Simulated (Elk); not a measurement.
**Which kernel shows the exciton? All-electron spectra of KI (Fm-3m)**

Can a cheap TDDFT kernel stand in for the Bethe-Salpeter equation in KI (Fm-3m)?

Main program and level: Elk 11.2.3 (patched build); PBE with a scissors shift, linear response and BSE, all-electron APW+lo.

This is a report of a sequence of runs, with most program output left out.

## 1. Set-up

Symmetry: Fm-3m, No. 225, cubic system. Conventional cell: a = 7.066 Å, b = 7.066 Å, c = 7.066 Å, α = 90.00°, β = 90.00°, γ = 90.00°. Nearest to K lie 6 I at 3.53 Å. I has 6 K at 3.53 Å nearest. Farther neighbours and most contacts between anions are not listed.

The cell and positions come from the Crystallography Open Database and are kept as given unless a step says otherwise. Spin-orbit coupling is left out unless a step names it.

## 2. Ground state

Input file elk.in:

```
tasks
  0

xctype
  20

rgkmax
  8.5

gmaxvr
  18.0

lmaxapw
  10

lmaxo
  8

nxlo
  2

lorbcnd
  .true.

autolinengy
  .true.

tshift
  .false.

ngridk
  6 6 6

swidth
  0.0005

maxscl
  80

sppath
  './'

avec
  0.0000000000 6.6759772099 6.6759772099
  6.6759772099 0.0000000000 6.6759772099
  6.6759772099 6.6759772099 -0.0000000000

atoms
  2
  'K.in'
  1
  0.0000000000 0.0000000000 0.0000000000
  'I.in'
  1
  0.5000000000 0.5000000000 0.5000000000
```

On the command line:

```
OMP_NUM_THREADS=4 elk > log
```

It took 18 s on 4 threads of Arm Neoverse V1, shared host; peak memory 0.25 GiB; 48 s of CPU time.

Gap 3.97 eV, least direct gap 3.97 eV on this mesh.

## 3. TB09 potential

The TB09 potential is fitted to give wider gaps than a GGA at the cost of a density functional; the difference of the two least direct gaps sets the scissors shift.

Edit elk.in of step 2 so:

```diff
@@ -4,3 +4,3 @@
 xctype
-  20
+  100 208 12
 
@@ -18,9 +18,3 @@
 
-nxlo
-  2
-
 lorbcnd
-  .true.
-
-autolinengy
   .true.
@@ -37,3 +31,12 @@
 maxscl
-  80
+  35
+
+mixtype
+  3
+
+epspot
+  1.e-5
+
+epsengy
+  1.0
```

On the command line:

```
OMP_NUM_THREADS=4 elk > log
```

The job ended after 66 s (4 threads; peak memory 0.3 GiB).

Gap 5.88 eV, least direct gap 5.88 eV on this mesh. The potential's own target was not met, but the gap had settled. The shift taken is 1.908 eV.

## 4. Shifted mesh for spectra

Spectra converge faster on a mesh shifted off the symmetry points, so the states are solved again there.

Edit elk.in of step 3 so:

```diff
@@ -4,3 +4,3 @@
 xctype
-  100 208 12
+  20
 
@@ -18,3 +18,9 @@
 
+nxlo
+  2
+
 lorbcnd
+  .true.
+
+autolinengy
   .true.
@@ -25,3 +31,3 @@
 ngridk
-  6 6 6
+  4 4 4
 
@@ -31,12 +37,9 @@
 maxscl
-  35
+  80
 
-mixtype
-  3
+vkloff
+  0.05 0.15 0.25
 
-epspot
-  1.e-5
-
-epsengy
-  1.0
+nempty
+  10
```

On the command line:

```
OMP_NUM_THREADS=4 elk > log
```

The job ended after 44 s (4 threads; peak memory 0.27 GiB; 2.6 min of CPU time).

Gap 4.06 eV, least direct gap 4.06 eV on this mesh.

## 5. Independent particles

The simplest spectrum: a sum over transitions, no local fields.

Edit elk.in of step 4 so:

```diff
@@ -1,3 +1,4 @@
 tasks
-  0
+  120
+  121
 
@@ -33,8 +34,2 @@
 
-swidth
-  0.0005
-
-maxscl
-  80
-
 vkloff
@@ -44,2 +39,20 @@
   10
+
+swidth
+  0.00551
+
+scissor
+  0.07013
+
+gmaxrf
+  2.5
+
+wplot
+  297 100 0
+  0.0 0.5467
+
+optcomp
+  1 1
+  2 2
+  3 3
```

On the command line:

```
OMP_NUM_THREADS=4 elk > log
```

Elapsed: 2.5 s, on 4 threads; peak memory 0.19 GiB; 8.5 s of CPU time.

ε(0) = 2.76, tallest peak 5.68 at 9.62 eV.

## 6. RPA with local fields

Local fields come in through the Hartree kernel.

Edit elk.in of step 5 so:

```diff
@@ -1,4 +1,3 @@
 tasks
-  120
-  121
+  320
 
@@ -47,3 +46,3 @@
 gmaxrf
-  2.5
+  1.5
 
@@ -57,2 +56,5 @@
   3 3
+
+fxctype
+  1
```

On the command line:

```
OMP_NUM_THREADS=4 elk > log
```

Wall time 9.1 s (4 threads); peak memory 0.21 GiB; 34 s of CPU time.

ε(0) = 2.37, tallest peak 3.60 at 8.11 eV.

## 7. Bootstrap kernel

The bootstrap kernel is long-ranged and tied to the screening, and can bind an exciton.

Edit elk.in of step 6 so:

```diff
@@ -58,3 +58,3 @@
 fxctype
-  1
+  210
```

On the command line:

```
OMP_NUM_THREADS=4 elk > log
```

It took 9.1 s on 4 threads; peak memory 0.21 GiB; 33 s of CPU time.

ε(0) = 2.76, tallest peak 6.35 at 7.01 eV.

## 8. Adiabatic LDA kernel

A local kernel lacks the 1/q² term that binds excitons in a solid.

Edit elk.in of step 7 so:

```diff
@@ -58,3 +58,3 @@
 fxctype
-  210
+  3
```

On the command line:

```
OMP_NUM_THREADS=4 elk > log
```

Run time: 12 s. Hardware: 4 threads; peak memory 0.22 GiB; 36 s of CPU time.

ε(0) = 2.46, tallest peak 3.85 at 7.81 eV.

## 9. Inverse dielectric matrix

The static inverse dielectric matrix screens the electron-hole attraction in the next steps.

Edit elk.in of step 8 so:

```diff
@@ -1,3 +1,3 @@
 tasks
-  320
+  180
 
@@ -46,3 +46,3 @@
 gmaxrf
-  1.5
+  2.5
 
@@ -56,5 +56,2 @@
   3 3
-
-fxctype
-  3
```

On the command line:

```
OMP_NUM_THREADS=4 elk > log
```

Run time: 2.4 min. Hardware: 4 threads; peak memory 0.21 GiB.

## 10. BSE

Light makes an electron and a hole together. The Bethe-Salpeter equation adds their screened attraction and their exchange, in a window of bands around the gap.

Edit elk.in of step 9 so:

```diff
@@ -1,3 +1,5 @@
 tasks
-  180
+  185
+  186
+  187
 
@@ -57,2 +59,8 @@
 
+nvbse
+  3
+
+ncbse
+  3
+
 sppath
```

On the command line:

```
OMP_NUM_THREADS=4 elk > log
```

It took 76 s on 4 threads; peak memory 0.23 GiB; 5.3 min of CPU time.

ε(0) = 2.40, tallest peak 7.02 at 5.76 eV; lowest state 4.969 eV.

The ε₂, BSE has structure finer than the step of the table below, so its rows give means over 0.25 eV, whole bins alone (the curve runs from 0 to 14.8 eV). Peaks (eV: height): 5.009: 4.78, 5.760: 7.02, 6.161: 5.26, 7.714: 3.04.

Broadening 0.15 eV; scissors 1.91 eV from TB09; shifted mesh; transition window only; mean of xx, yy and zz. Limits: finite bands, cutoff and mesh; exciton not shown settled in the k mesh. ε₂, BSE against photon energy; means over each step:

photon energy (eV), ε₂, BSE and a bar:
```
     0.25       0.00 
     0.50       0.01 
     0.75       0.01 
     1.00       0.01 
     1.25       0.02 
     1.50       0.02 
     1.75       0.02 
     2.00       0.03 
     2.25       0.03 
     2.50       0.04 
     2.75       0.05 
     3.00       0.06 
     3.25       0.08 
     3.50       0.10 
     3.75       0.14 #
     4.00       0.19 #
     4.25       0.31 ##
     4.50       0.59 ###
     4.75       1.80 #########
     5.00       4.11 ####################
     5.25       2.03 ##########
     5.50       2.78 ##############
     5.75       6.05 ##############################
     6.00       4.17 #####################
     6.25       4.40 ######################
     6.50       2.34 ############
     6.75       2.70 #############
     7.00       2.49 ############
     7.25       2.40 ############
     7.50       2.20 ###########
     7.75       2.88 ##############
     8.00       2.35 ############
     8.25       2.71 #############
     8.50       2.60 #############
     8.75       2.25 ###########
     9.00       1.33 #######
     9.25       0.76 ####
     9.50       0.73 ####
     9.75       0.42 ##
    10.00       0.18 #
    10.25       0.12 #
    10.50       0.09 
    10.75       0.07 
    11.00       0.05 
    11.25       0.04 
    11.50       0.04 
    11.75       0.03 
    12.00       0.03 
    12.25       0.03 
    12.50       0.02 
    12.75       0.02 
    13.00       0.02 
    13.25       0.02 
    13.50       0.02 
    13.75       0.01 
    14.00       0.01 
    14.25       0.01 
    14.50       0.01
```

## 11. BSE, triplet (no exchange term)

Edit elk.in of step 10 so:

```diff
@@ -65,2 +65,5 @@
 
+hxbse
+  .false.
+
 sppath
```

On the command line:

```
OMP_NUM_THREADS=4 elk > log
```

Run time: 63 s. Hardware: 4 threads; peak memory 0.23 GiB; 4.2 min of CPU time.

The lowest triplet lies at 4.908 eV; without spin-orbit coupling triplets are dark, so no spectrum is read.

## 12. BSE, no direct term

Edit elk.in of step 11 so:

```diff
@@ -65,3 +65,3 @@
 
-hxbse
+hdbse
   .false.
```

On the command line:

```
OMP_NUM_THREADS=4 elk > log
```

Run time: 17 s. Hardware: 4 threads; peak memory 0.23 GiB.

ε(0) = 2.01, tallest peak 7.01 at 10.62 eV; lowest state 5.976 eV.

## 13. BSE, fewer transitions

Edit elk.in of step 12 so:

```diff
@@ -60,9 +60,6 @@
 nvbse
-  3
+  2
 
 ncbse
-  3
-
-hdbse
-  .false.
+  2
```

On the command line:

```
OMP_NUM_THREADS=4 elk > log
```

Run time: 51 s. Hardware: 4 threads; peak memory 0.22 GiB; 3.6 min of CPU time.

ε(0) = 1.97, tallest peak 8.12 at 5.81 eV; lowest state 5.024 eV.

## 14. BSE, beyond Tamm-Dancoff

Edit elk.in of step 13 so:

```diff
@@ -60,6 +60,9 @@
 nvbse
-  2
+  3
 
 ncbse
-  2
+  3
+
+bsefull
+  .true.
```

On the command line:

```
OMP_NUM_THREADS=4 elk > log
```

It took 2.1 min on 4 threads; peak memory 0.25 GiB.

ε(0) = 2.40, tallest peak 7.10 at 5.76 eV; lowest state 4.969 eV.

## 15. BSE, no conduction bands

Edit elk.in of step 14 so:

```diff
@@ -63,6 +63,3 @@
 ncbse
-  3
-
-bsefull
-  .true.
+  0
```

On the command line:

```
OMP_NUM_THREADS=4 elk > log
```

Elapsed: 0.79 s, on 4 threads; peak memory 0.17 GiB.

The run stopped with an error after 0.79 s.

The program's words: Error(genidxbse): invalid number of valence or conduction transition states : 3 0

The fault put into this input: no conduction bands.

## 16. The spectra together

All on the shifted 4×4×4 mesh, broadened by 0.15 eV. Times are wall times on 4 threads of Arm Neoverse V1, shared host, good to a factor of about two. BSE times leave out the screening step.

| level | ε(0) | tallest peak (eV) | height | lowest state (eV) | binding (eV) | time |
| --- | --- | --- | --- | --- | --- | --- |
| independent particles | 2.76 | 9.62 | 5.68 | - | - | 2.5 s |
| RPA with local fields | 2.37 | 8.11 | 3.60 | - | - | 9.1 s |
| bootstrap kernel | 2.76 | 7.01 | 6.35 | - | - | 9.1 s |
| adiabatic LDA kernel | 2.46 | 7.81 | 3.85 | - | - | 12 s |
| BSE | 2.40 | 5.76 | 7.02 | 4.969 | 1.001 | 76 s |
| BSE, triplet (no exchange term) | - | - | - | 4.908 | 1.062 | 63 s |
| BSE, no direct term | 2.01 | 10.62 | 7.01 | 5.976 | -0.006 | 17 s |
| BSE, fewer transitions | 1.97 | 5.81 | 8.12 | 5.024 | 0.946 | 51 s |
| BSE, beyond Tamm-Dancoff | 2.40 | 5.76 | 7.10 | 4.969 | 1.001 | 2.1 min |

## 17. Summary of results

```json
{
  "PBE gap": "3.97 eV",
  "TB09 gap": "5.88 eV (loop not fully converged; the shift rests on it)",
  "lowest exciton, BSE": "4.97 eV (not settled in the k mesh)",
  "kernel nearest to BSE": "bootstrap kernel"
}
```

**Reading.** Judged by the weight under ε₂ up to 1 eV above the direct gap, bootstrap kernel comes nearest to BSE (39 % of it); the others hold 14 % (independent particles), 13 % (adiabatic LDA kernel) and 11 % (RPA with local fields). BSE puts the lowest exciton at 4.97 eV, 1.00 eV under the least direct gap on this mesh; one mesh cell's Coulomb term is 0.97 eV, so the binding is not shown settled. Local fields lower ε(0) from 2.76 to 2.37. BSE gives 2.40 from its narrow window of bands, against 2.01 without the direct term. No kernel puts its tallest peak under the direct gap; smaller peaks under it are not judged by this test. The variant «triplet (no exchange term)» moves the lowest state by −0.061 eV. The variant «no direct term» moves the lowest state by +1.007 eV. The variant «fewer transitions» moves the lowest state by +0.055 eV. The variant «beyond Tamm-Dancoff» moves the lowest state by under 1 meV. The mesh is coarse, so peak shapes are jagged and only trends between levels carry over. The shifted mesh breaks the symmetry, so axes that should agree can differ.

[Paths, hosts, dates, memory and timing lines, banners, echoed tables and standing remarks are left out of the program output.]

[Logs are printed without paths, hosts, clocks, repeated set-up lines and the standing remarks that a program may print on its own settings, such as how far it seeks lower states.]

[Runs of the session that timed out or met a known fault of the program may be left out.]

[Hosts, paths, dates, database ids (printed as entryN), source tags and the programs' standing remarks are cut or masked in the printed files.]
